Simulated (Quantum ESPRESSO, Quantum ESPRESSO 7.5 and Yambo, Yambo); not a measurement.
**SnS (puckered monolayer (GeS type)): G0W0 with Yambo, start to end**

Aim: the G0W0 gap of SnS (puckered monolayer (GeS type)) on PBE, step by step.

Calculated with Quantum ESPRESSO 7.5 and Yambo 5.3.0; PBE and many-body steps on it, plane waves.

**Experimental background.**

- Gap 1.95 eV: optical gap from PL peak centre (broad emission); micro-photoluminescence, 543 nm excitation; monolayer (ensemble of liquid phase exfoliated monolayers drop cast on SiO2) on SiO2 (“Anisotropic Third Harmonic Generation in Two-Dimensional Tin Sulfide”, 2024, arxiv:2405.17281).

This is a report of a sequence of runs, with most program output left out.

### 1. Set-up

The cell holds 4 atoms: 2 Sn and 2 S. Cell: a = 4.294 Å, b = 4.084 Å, c = 14.000 Å, α = 90.0°, β = 90.0°, γ = 90.0°. Vacuum lies along c.

The structure was relaxed with PBE. The runs that relaxed it are not among those shown.

### 2. Ground state

This step: Quantum ESPRESSO 7.5; DFT, PBE, plane waves, norm-conserving pseudopotentials.

The ground-state density comes first.

File pw.in:

```
&control
  calculation = 'scf'
  prefix = 'x'
  outdir = 'o'
  pseudo_dir = 'pseudo'
/
&system
  ibrav = 0
  nat = 4
  ntyp = 2
  ecutwfc = 84.0
  nbnd = 34
  force_symmorphic = .true.
/
&electrons
  conv_thr = 1e-10
  electron_maxstep = 80
  mixing_beta = 0.5
/
ATOMIC_SPECIES
  Sn 118.71 Sn.upf
  S 32.06 S.upf
CELL_PARAMETERS angstrom
  4.2937691730 0.0000000000 0.0000000000
  0.0000000000 4.0838561700 0.0000000000
  0.0000000000 0.0000000000 14.0000000000
ATOMIC_POSITIONS crystal
  Sn 0.0878374001 0.0000000000 0.6015523674
  S 0.5121625999 0.5000000000 0.5825085427
  Sn 0.5878374001 0.5000000000 0.3984506735
  S 0.0121625999 0.0000000000 0.4174944982
K_POINTS automatic
  8 8 1 0 0 0
```

Launch:

```sh
$ OMP_NUM_THREADS=1 mpirun -n 4 pw.x -nk 4 -in pw.in > pw.out
```

Run time: 67 s. Hardware: 4 MPI ranks of Arm Neoverse V2, shared host; peak memory 1 GiB.

Numbers from this step:

| Property | Result |
| --- | --- |
| total energy | -12660.7386 eV |
| gap | 1.527 eV |
| k of the valence top | 0.375, 0, 0 |
| k of the conduction bottom | 0, 0.375, 0 |
| least direct gap | 1.609 eV |

The gap is indirect, with the least direct gap 0.08 eV higher.

### 3. Bands along the symmetry lines

The cheap functional maps the bands first; the places of the edges decide which points the dearer methods must see.

File pw.in:

```
&control
  calculation = 'bands'
  prefix = 'x'
  outdir = 'o'
  pseudo_dir = 'pseudo'
/
&system
  ibrav = 0
  nat = 4
  ntyp = 2
  ecutwfc = 84.0
  nbnd = 34
  force_symmorphic = .true.
/
&electrons
  conv_thr = 1e-9
  electron_maxstep = 80
  diago_full_acc = .true.
  diago_thr_init = 5e-6
/
ATOMIC_SPECIES
  Sn 118.71 Sn.upf
  S 32.06 S.upf
CELL_PARAMETERS angstrom
  4.2937691730 0.0000000000 0.0000000000
  0.0000000000 4.0838561700 0.0000000000
  0.0000000000 0.0000000000 14.0000000000
ATOMIC_POSITIONS crystal
  Sn 0.0878374001 0.0000000000 0.6015523674
  S 0.5121625999 0.5000000000 0.5825085427
  Sn 0.5878374001 0.5000000000 0.3984506735
  S 0.0121625999 0.0000000000 0.4174944982
K_POINTS crystal
  33
  0.00000000 0.00000000 0.00000000 1
  0.06250000 0.00000000 0.00000000 1
  0.12500000 0.00000000 0.00000000 1
  0.18750000 0.00000000 0.00000000 1
  0.25000000 0.00000000 0.00000000 1
  0.31250000 0.00000000 0.00000000 1
  0.37500000 0.00000000 0.00000000 1
  0.43750000 0.00000000 0.00000000 1
  0.50000000 0.00000000 0.00000000 1
  0.50000000 0.06250000 0.00000000 1
  0.50000000 0.12500000 0.00000000 1
  0.50000000 0.18750000 0.00000000 1
  0.50000000 0.25000000 0.00000000 1
  0.50000000 0.31250000 0.00000000 1
  0.50000000 0.37500000 0.00000000 1
  0.50000000 0.43750000 0.00000000 1
  0.50000000 0.50000000 0.00000000 1
  0.43750000 0.50000000 0.00000000 1
  0.37500000 0.50000000 0.00000000 1
  0.31250000 0.50000000 0.00000000 1
  0.25000000 0.50000000 0.00000000 1
  0.18750000 0.50000000 0.00000000 1
  0.12500000 0.50000000 0.00000000 1
  0.06250000 0.50000000 0.00000000 1
  0.00000000 0.50000000 0.00000000 1
  0.00000000 0.43750000 0.00000000 1
  0.00000000 0.37500000 0.00000000 1
  0.00000000 0.31250000 0.00000000 1
  0.00000000 0.25000000 0.00000000 1
  0.00000000 0.18750000 0.00000000 1
  0.00000000 0.12500000 0.00000000 1
  0.00000000 0.06250000 0.00000000 1
  0.00000000 0.00000000 0.00000000 1
```

Run time: 21 s. Hardware: 4 MPI ranks; peak memory 0.69 GiB.

This step gave:

```yaml
gap: 1.498 eV
k_of_the_valence_top: 0.375, 0, 0
k_of_the_conduction_bottom: 0, 0.4375, 0
least_direct_gap: 1.609 eV
```

The gap is 1.498 eV, −0.029 eV from the run before at this level.

The electronic bands at the labelled points (eV, zero at the top of the highest filled band):

| point | band 25 | band 26 | band 27 | band 28 | band 29 | band 30 | band 31 | band 32 |
| --- | --- | --- | --- | --- | --- | --- | --- | --- |
| Γ | -2.98 | -1.73 | -1.71 | -0.19 | 1.71 | 3.46 | 3.71 | 4.14 |
| halfway | -2.38 | -1.60 | -0.58 | -0.57 | 2.21 | 2.38 | 3.43 | 3.44 |
| X | -1.83 | -1.83 | -0.29 | -0.29 | 1.90 | 1.90 | 2.99 | 2.99 |
| halfway | -2.25 | -2.25 | -1.16 | -1.16 | 2.82 | 2.82 | 3.94 | 3.94 |
| S | -3.21 | -3.21 | -1.50 | -1.50 | 3.65 | 3.65 | 4.56 | 4.56 |
| halfway | -2.34 | -2.34 | -1.26 | -1.26 | 2.69 | 2.69 | 3.84 | 3.84 |
| Y | -1.83 | -1.83 | -0.48 | -0.48 | 1.77 | 1.77 | 2.75 | 2.75 |
| halfway | -2.47 | -1.62 | -0.77 | -0.51 | 2.19 | 2.38 | 3.27 | 3.63 |
| Γ | -2.98 | -1.73 | -1.71 | -0.19 | 1.71 | 3.46 | 3.71 | 4.14 |

### 4. Empty states on the mesh, 6×6×1 mesh, 97 bands

The sums over transitions need many empty states on a uniform mesh; this step solves for them.

File pw.in:

```
&control
  calculation = 'nscf'
  prefix = 'x'
  outdir = 'o'
  pseudo_dir = 'pseudo'
/
&system
  ibrav = 0
  nat = 4
  ntyp = 2
  ecutwfc = 84.0
  nbnd = 97
  force_symmorphic = .true.
/
&electrons
  conv_thr = 1e-9
  electron_maxstep = 80
  diago_full_acc = .true.
  diago_thr_init = 5e-6
/
ATOMIC_SPECIES
  Sn 118.71 Sn.upf
  S 32.06 S.upf
CELL_PARAMETERS angstrom
  4.2937691730 0.0000000000 0.0000000000
  0.0000000000 4.0838561700 0.0000000000
  0.0000000000 0.0000000000 14.0000000000
ATOMIC_POSITIONS crystal
  Sn 0.0878374001 0.0000000000 0.6015523674
  S 0.5121625999 0.5000000000 0.5825085427
  Sn 0.5878374001 0.5000000000 0.3984506735
  S 0.0121625999 0.0000000000 0.4174944982
K_POINTS automatic
  6 6 1 0 0 0
```

Wall time 60 s (4 MPI ranks); peak memory 1.1 GiB; 4 min of CPU time.

Numbers from this step:

```yaml
gap: 1.836 eV
k_of_the_valence_top: 0.3333, 0, 0
k_of_the_conduction_bottom: 0, 0, 0
least_direct_gap: 1.902 eV
k_points_computed: 16
lowest_point_of_the_top_converged_band_above_the_valence_top: 23.67 eV
```

On this mesh the gap is 1.836 eV. The earlier step found 1.527 eV, so this mesh misses an edge.

### 5. Conversion and set-up

This step: Yambo 5.3.0; conversion and set-up on PBE, plane waves, norm-conserving pseudopotentials.

The states are converted to the many-body program's format and the q mesh is built.

Launch:

```sh
$ (cd o/x.save; p2y > p2y.log; mv SAVE ../..); yambo > setup.log
```

### 6. Screening and self-energy, 6×6×1 mesh, 97 bands, screening to 88.4 eV

G0W0 replaces the xc potential by the self-energy, built once from these orbitals. Only a window of levels is corrected, while the sums run over the empty bands that the input names.

This step: G0W0 on PBE, plane waves, norm-conserving pseudopotentials.

File gw1.in:

```
HF_and_locXC
gw0
dyson
ppa
em1d
rim_cut
rim_w
RandQpts= 3000000
RandGvec= 100 RL
CUTGeo= "slab z"
RandGvecW= 9 RL
EXXRLvcs= 84 Ry
VXCRLvcs= 336 Ry
Chimod= "HARTREE"
% BndsRnXp
 1 | 97 |
%
NGsBlkXp= 6.5 Ry
% LongDrXp
 1 | 1 | 0 |
%
% GbndRnge
 1 | 97 |
%
DysSolver= "n"
ExtendOut
PPAPntXp= 27.21138 eV
% QPkrange
 9 | 9 | 27 | 30 |
 1 | 1 | 27 | 30 |
%
```

Launch:

```sh
$ OMP_NUM_THREADS=2 mpirun -n 2 yambo -F gw1.in -J gw1 -C gw1 > gw1.log
```

Numbers from this step:

- G0W0 gap on the points computed: 2.635 eV
- starting gap on the mesh: 1.836 eV
- k of the valence top: 0.3333, 0, 0
- k of the conduction bottom: 0, 0, 0
- least direct G0W0 gap on the computed points: 2.832 eV
- Z at the valence top: 0.7463
- Z at the conduction bottom: 0.7841

The gap on the mesh goes from 1.84 eV to 2.63 eV, a correction of +0.80 eV. The start differs from the 1.53 eV found before because the two sample other k points.

Limits: finite bands, cutoff and mesh; no spin-orbit coupling. v1 is the top filled band, c1 the lowest empty one. Levels before and after the correction, in eV, zero at the valence-band top of each column:

|  | conduction bottom | valence top |
| --- | --- | --- |
| Kohn-Sham | 1.84 | 0.00 |
| G0W0 | 2.63 | 0.00 |

|  | level | energy (eV) |
| --- | --- | --- |
| Kohn-Sham | Γ v2 | -1.583 |
| Kohn-Sham | Γ v1 | -0.067 |
| Kohn-Sham | Γ c1 | 1.836 |
| Kohn-Sham | Γ c2 | 3.586 |
| Kohn-Sham | (0.333 0 0) v2 | -0.600 |
| Kohn-Sham | (0.333 0 0) v1 | 0.000 |
| Kohn-Sham | (0.333 0 0) c1 | 1.905 |
| Kohn-Sham | (0.333 0 0) c2 | 2.678 |
| G0W0 | Γ v2 | -1.830 |
| G0W0 | Γ v1 | -0.197 |
| G0W0 | Γ c1 | 2.635 |
| G0W0 | Γ c2 | 4.510 |
| G0W0 | (0.333 0 0) v2 | -0.786 |
| G0W0 | (0.333 0 0) v1 | 0.000 |
| G0W0 | (0.333 0 0) c1 | 2.845 |
| G0W0 | (0.333 0 0) c2 | 3.616 |

### 7. Where the time went

Times are wall times on the hardware named with each run, good to a factor of about two.

| step | time | memory (GiB) |
| --- | --- | --- |
| ground state | 67 s | 1.0 |
| bands along the symmetry lines | 21 s | 0.69 |
| empty states on the mesh | 60 s | 1.1 |

### 8. Results

```yaml
pbe_gap: 1.50 eV, indirect
g0w0_gap_on_the_mesh: 2.63 eV
g0w0_gap_over_the_zone_rigid_shift: 2.30 eV
gw_settings: 6×6×1 mesh, 97 bands, screening to 88.4 eV, Godby-Needs plasmon pole
known_limits: not at the basis limit; no spin-orbit coupling
```

What this shows: G0W0 moves the gap on the mesh from 1.84 eV to 2.63 eV (+0.80 eV), with Z of 0.75 and 0.78 at the edges. The mesh misses the band edges by 0.34 eV in all; a rigid shift gives 2.30 eV for the zone. Only 2 of the mesh's irreducible points were corrected, so a valley elsewhere could overtake. The dearest step here is «screening and self-energy». Against experiment, by G0W0@PBE: the direct gap of 2.83 eV lies +0.88 eV from the measured 1.95 eV (exciton, on SiO2, 2024). An exciton line or allowed optical edge lies below the quasiparticle gap by the binding energy; a forbidden edge can push the onset above it. The computed sheet is free-standing; a substrate or cover screens it further and lowers both gap and binding, while the exciton line moves little. The calculation has static nuclei and no excitons; a measured gap holds zero-point and thermal motion, which mostly lowers it. A miss this large is more than these effects usually give: the weak screening of a free sheet binds excitons tightly, and optical edges lie far under the quasiparticle gap. Bands and cutoff are finite, so the gap is not at the basis limit. The miss can reach some tenths of an eV and take either sign; the mesh is an error of its own. In the G0W0 run levels were corrected at 2 k points alone, so a gap called «on the mesh» is the least over those, and an edge elsewhere would be missed. A denser mesh or path gives a starting gap of 1.50 eV: the GW mesh misses a band edge, so its gaps are not the fundamental one. The many-body steps are scalar-relativistic: spin-orbit coupling is not in them.

[Paths, hosts, dates, memory and timing lines, banners, echoed tables and standing remarks are left out of the program output.]

[Logs are printed without paths, hosts, clocks, repeated set-up lines and the standing remarks that a program may print on its own settings, such as how far it seeks lower states.]

[Runs of the session that timed out or met a known fault of the program may be left out.]

[Hosts, paths, dates, database ids (printed as entryN), source tags and the programs' standing remarks are cut or masked in the printed files.]
